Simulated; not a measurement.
# Ionisation potential and electron affinity of P (layers cut from the bulk crystal), part 2 of 2

Aim: where the band edges of P (layers cut from the bulk crystal) lie below the vacuum, level by level.

Density functionals and G0W0, plane waves, PAW, Coulomb interaction cut off across the vacuum. Known limits of the many-body steps: not at the basis limit; coarse mesh for a sheet.

So far. Step 5 (PBE0, 4×6×1 mesh): The gap stands +1.36 eV against PBE. Step 6 (G0W0@PBE, 117 bands, 6×8×1 mesh): The gap on the mesh goes from 0.74 eV to 1.43 eV, a correction of +0.69 eV, though a band edge has moved to another state. The program marks an edge row as in doubt.

### Step 7. G0W0@PBE, 312 bands, 6×8×1 mesh

Level of this step: G0W0 on PBE, plane waves, PAW.

Bands and screening cutoff are moved together, since each hides the error of the other.

input.yaml reads:

```yaml
crystal:
  lattice:
    - [4.4390622987, 0.0, 0.0]
    - [0.0, 3.2970572555, 0.0]
    - [0.0, 0.0, 27.4]
  atoms:
    - { symbol: P, position: [0.4175124655, 0.3983795, 0.4612794121] }
    - { symbol: P, position: [0.0824875345, 0.8983795, 0.4612794121] }
    - { symbol: P, position: [0.9175124655, 0.8983795, 0.5387205879] }
    - { symbol: P, position: [0.5824875345, 0.3983795, 0.5387205879] }
  periodic: [true, true, false]
kpoints:
  mp_grid: { grid: [6, 8, 1] }
hamiltonian:
  xc: pbe
scf:
  occupations: { method: fixed }
gw:
  n_empty_bands: 302
  ecut_chi: 48.0
  qp_bands: [v2, c2]
  qp_kpoints: band_edges
  screening: { model: contour_deformation }
```

Launch:

```bash
dft run input.yaml --threads 2 --pin off --max-ram 92160MiB --backend cuda --events-out ev --progress --plain --runs-dir out --devices 1 --max-vram 13GiB  # rebuilt from the run's record
```

Numbers of over 12 decimals in the logs are rounded to 6 here.

The log of the run:

```text
GPUs: using 1 of 1 available (devices: 1).
[...]
GPU FFT provider: cuFFT
GPU libraries: cuBLAS 13.8.2, cuFFT 12.4.0, cuSOLVER 12.3.4
Crystal: 4 atoms, lattice volume = 401.022 Å³
Basis set: ecut = 420 eV, 7891 PW (Γ)
Bands: 14, of which v1, the nominal top of the filled ones, is band 10 counted from 1 (9 counted from 0)
Symmetry: 8 space group operations
[...]
k-points: 20 of 48
[...]
16    12     -2.2032    -8.7587    -4.1944   -13.6201  0.6830    -1.4188    -1.5361  root ?
    19     9     -6.2211   -15.4961     1.9699   -13.2469  0.6727    -6.5093    -6.5004  root
    19    10     -6.2211   -15.4961     1.9699   -13.2469  0.6727    -6.5093    -6.5004  root
    19    11     -2.5188    -7.4340    -3.8453   -11.8589  0.6923    -1.8740    -1.9392  root
    19    12     -2.5188    -7.4340    -3.8453   -11.8589  0.6923    -1.8740    -1.9392  root
[key lines of the parts left out:]
SCF converged after 6 iterations
Free energy (F): -3022.630098 eV
Fermi energy:    -4.918360 eV
```

Run time: 53 s. Hardware: 1 × NVIDIA H100 80GB HBM3 (shared by 6 runs) with 2 threads of AMD EPYC 7R13 (Zen 3), shared host; peak memory 2.2 GiB.

This step gave:

- bands summed: 312
- plane waves in the screening matrix: 309
- G0W0 gap on the mesh: 1.397 eV
- k of the valence top: 0, 0, 0
- k of the conduction bottom: 0, 0, 0
- starting gap on the mesh: 0.7369 eV
- least direct G0W0 gap on the computed points: 1.397 eV

Against the run with 6×8×1 mesh, 107 empty bands, screening to 24 eV, the gap moves by −0.03 eV.

### Step 8. G0W0@PBE, 661 bands, 6×8×1 mesh

input.yaml: that of step 7 with these lines changed.

```diff
@@ -17,5 +17,6 @@
   occupations: { method: fixed }
+  convergence: { dr2_threshold: 1.0e-10 }
 gw:
-  n_empty_bands: 302
-  ecut_chi: 48.0
+  n_empty_bands: 651
+  ecut_chi: 80.0
   qp_bands: [v2, c2]
```

The log of the run:

```text
GPUs: using 1 of 1 available (devices: 1).
[...]
GPU FFT provider: cuFFT
GPU libraries: cuBLAS 13.8.2, cuFFT 12.4.0, cuSOLVER 12.3.4
Crystal: 4 atoms, lattice volume = 401.022 Å³
Basis set: ecut = 420 eV, 7891 PW (Γ)
Bands: 14, of which v1, the nominal top of the filled ones, is band 10 counted from 1 (9 counted from 0)
Symmetry: 8 space group operations
[...]
k-points: 20 of 48
[...]
1    12     -2.4096    -8.6795    -4.2604   -13.4431  0.6772    -1.8642    -1.9063  root
[...]
19     9     -6.2211   -15.4961     1.7706   -13.2469  0.6681    -6.7348    -6.6998  root
    19    10     -6.2211   -15.4961     1.7706   -13.2469  0.6681    -6.7348    -6.6998  root
    19    11     -2.5188    -7.4340    -3.9816   -11.8589  0.6893    -2.0468    -2.0755  root
    19    12     -2.5188    -7.4340    -3.9816   -11.8589  0.6893    -2.0468    -2.0755  root
[key lines of the parts left out:]
SCF converged after 7 iterations
Free energy (F): -3022.630098 eV
Fermi energy:    -4.918369 eV
```

Run time: 47 s. Hardware: 1 × NVIDIA H100 80GB HBM3 (shared by 6 runs) with 2 threads; peak memory 4.1 GiB.

This step gave:

| Quantity | Value |
| --- | --- |
| bands summed | 661 |
| plane waves in the screening matrix | 653 |
| G0W0 gap on the mesh | 1.511 eV |
| k of the valence top | 0, 0, 0 |
| k of the conduction bottom | 0, 0, 0 |
| starting gap on the mesh | 0.7369 eV |
| least direct G0W0 gap on the computed points | 1.511 eV |

Against the run with 6×8×1 mesh, 302 empty bands, screening to 48 eV, the gap moves by +0.11 eV.

### Step 9. G0W0@PBE, 1207 bands, 6×8×1 mesh

input.yaml: that of step 8 with these lines changed.

```diff
@@ -17,6 +17,5 @@
   occupations: { method: fixed }
-  convergence: { dr2_threshold: 1.0e-10 }
 gw:
-  n_empty_bands: 651
-  ecut_chi: 80.0
+  n_empty_bands: 1197
+  ecut_chi: 120.0
   qp_bands: [v2, c2]
```

The log of the run:

```text
GPUs: using 1 of 1 available (devices: 1).
[...]
GPU FFT provider: cuFFT
GPU libraries: cuBLAS 13.8.2, cuFFT 12.4.0, cuSOLVER 12.3.4
Crystal: 4 atoms, lattice volume = 401.022 Å³
Basis set: ecut = 420 eV, 7891 PW (Γ)
Bands: 14, of which v1, the nominal top of the filled ones, is band 10 counted from 1 (9 counted from 0)
Symmetry: 8 space group operations
[...]
k-points: 20 of 48
[...]
2    10     -5.3909   -15.6299     1.1015   -13.9821  0.6790    -5.9883    -5.9371  root
[...]
19     9     -6.2211   -15.4961     1.6618   -13.2469  0.6665    -6.8769    -6.8085  root
    19    10     -6.2211   -15.4961     1.6618   -13.2469  0.6665    -6.8769    -6.8085  root
    19    11     -2.5188    -7.4340    -4.0771   -11.8589  0.6883    -2.1557    -2.1710  root
    19    12     -2.5188    -7.4340    -4.0771   -11.8589  0.6883    -2.1557    -2.1710  root
[key lines of the parts left out:]
SCF converged after 6 iterations
Free energy (F): -3022.630098 eV
Fermi energy:    -4.918360 eV
```

Elapsed: 1.8 min, on 1 × NVIDIA H100 80GB HBM3 (shared by 6 runs) with 2 threads; peak memory 8.3 GiB; 3.1 min of CPU time.

Numbers from this step:

| Item | Value |
| --- | --- |
| bands summed | 1207 |
| plane waves in the screening matrix | 1143 |
| G0W0 gap on the mesh | 1.553 eV |
| k of the valence top | 0, 0, 0 |
| k of the conduction bottom | 0, 0, 0 |
| starting gap on the mesh | 0.7369 eV |
| least direct G0W0 gap on the computed points | 1.553 eV |

Against the run with 6×8×1 mesh, 651 empty bands, screening to 80 eV, the gap moves by +0.04 eV.

### Step 10. Edges on one scale

Energies in eV below the vacuum level of the top face. Times are wall times on 1 × NVIDIA H100 80GB HBM3 (shared by 6 runs) with 2 threads of AMD EPYC 7R13 (Zen 3), shared host, good to a factor of about two.

| level | mesh | ionisation potential | electron affinity | difference | time |
| --- | --- | --- | --- | --- | --- |
| PBE | 4×6×1 | 4.91 | 4.18 | 0.73 | 3.4 s |
| r2SCAN | 6×8×1 | 5.09 | 4.19 | 0.90 | 6.3 s |
| HSE06 | 4×6×1 | 5.35 | 3.94 | 1.41 | 17 s |
| PBE0 | 4×6×1 | 5.70 | 3.60 | 2.10 | 32 s |
| G0W0@PBE, 117 bands | 6×8×1 | 4.78 | 3.35 | 1.43 | 23 s |
| G0W0@PBE, 312 bands | 6×8×1 | 5.08 | 3.68 | 1.40 | 53 s |
| G0W0@PBE, 661 bands | 6×8×1 | 5.32 | 3.81 | 1.51 | 47 s |
| G0W0@PBE, 1207 bands | 6×8×1 | 5.45 | 3.90 | 1.55 | 1.8 min |

### Step 11. What came out

* PBE: IP 4.91 eV, EA 4.18 eV
* r2SCAN: IP 5.09 eV, EA 4.19 eV
* HSE06: IP 5.35 eV, EA 3.94 eV
* PBE0: IP 5.70 eV, EA 3.60 eV
* G0W0@PBE, 1207 bands (short of the band limit): IP 5.45 eV, EA 3.90 eV
* estimated G0W0 limit: IP 5.61 eV, EA 4.01 eV
* known limits: not at the basis limit; coarse mesh for a sheet

From 117 to 1207 bands the ionisation potential grows by +0.68 eV while the gap changes by +0.12 eV. A line in one over the bands estimates limits of 5.61 eV and 4.01 eV; the pair below gives 5.53 eV for the first, so the estimate is still climbing and is likely low. Against PBE, G0W0 at that limit moves the valence edge by −0.70 eV and the conduction edge by +0.17 eV. Absolute G0W0 levels, the valence edge above all, usually converge more slowly with bands than the gap, and all values hold for this one mesh. The mesh in the plane is coarse for a sheet; gap and any exciton binding can still move on denser ones. The program marks a band-edge row as in doubt, so the gap is less sure than its digits.

[Paths, hosts, dates, memory and timing lines, banners, echoed tables and standing remarks are left out of the program output.]

[Logs are printed without paths, hosts, clocks, repeated set-up lines and the standing remarks that a program may print on its own settings, such as how far it seeks lower states.]

[Runs of the session that timed out or met a known fault of the program may be left out.]

[Cells called generated may have been cut or substituted from an entry of the Crystallography Open Database or the Materials Project.]

[Hosts, paths, dates, database ids (printed as entryN), source tags and the programs' standing remarks are cut or masked in the printed files.]
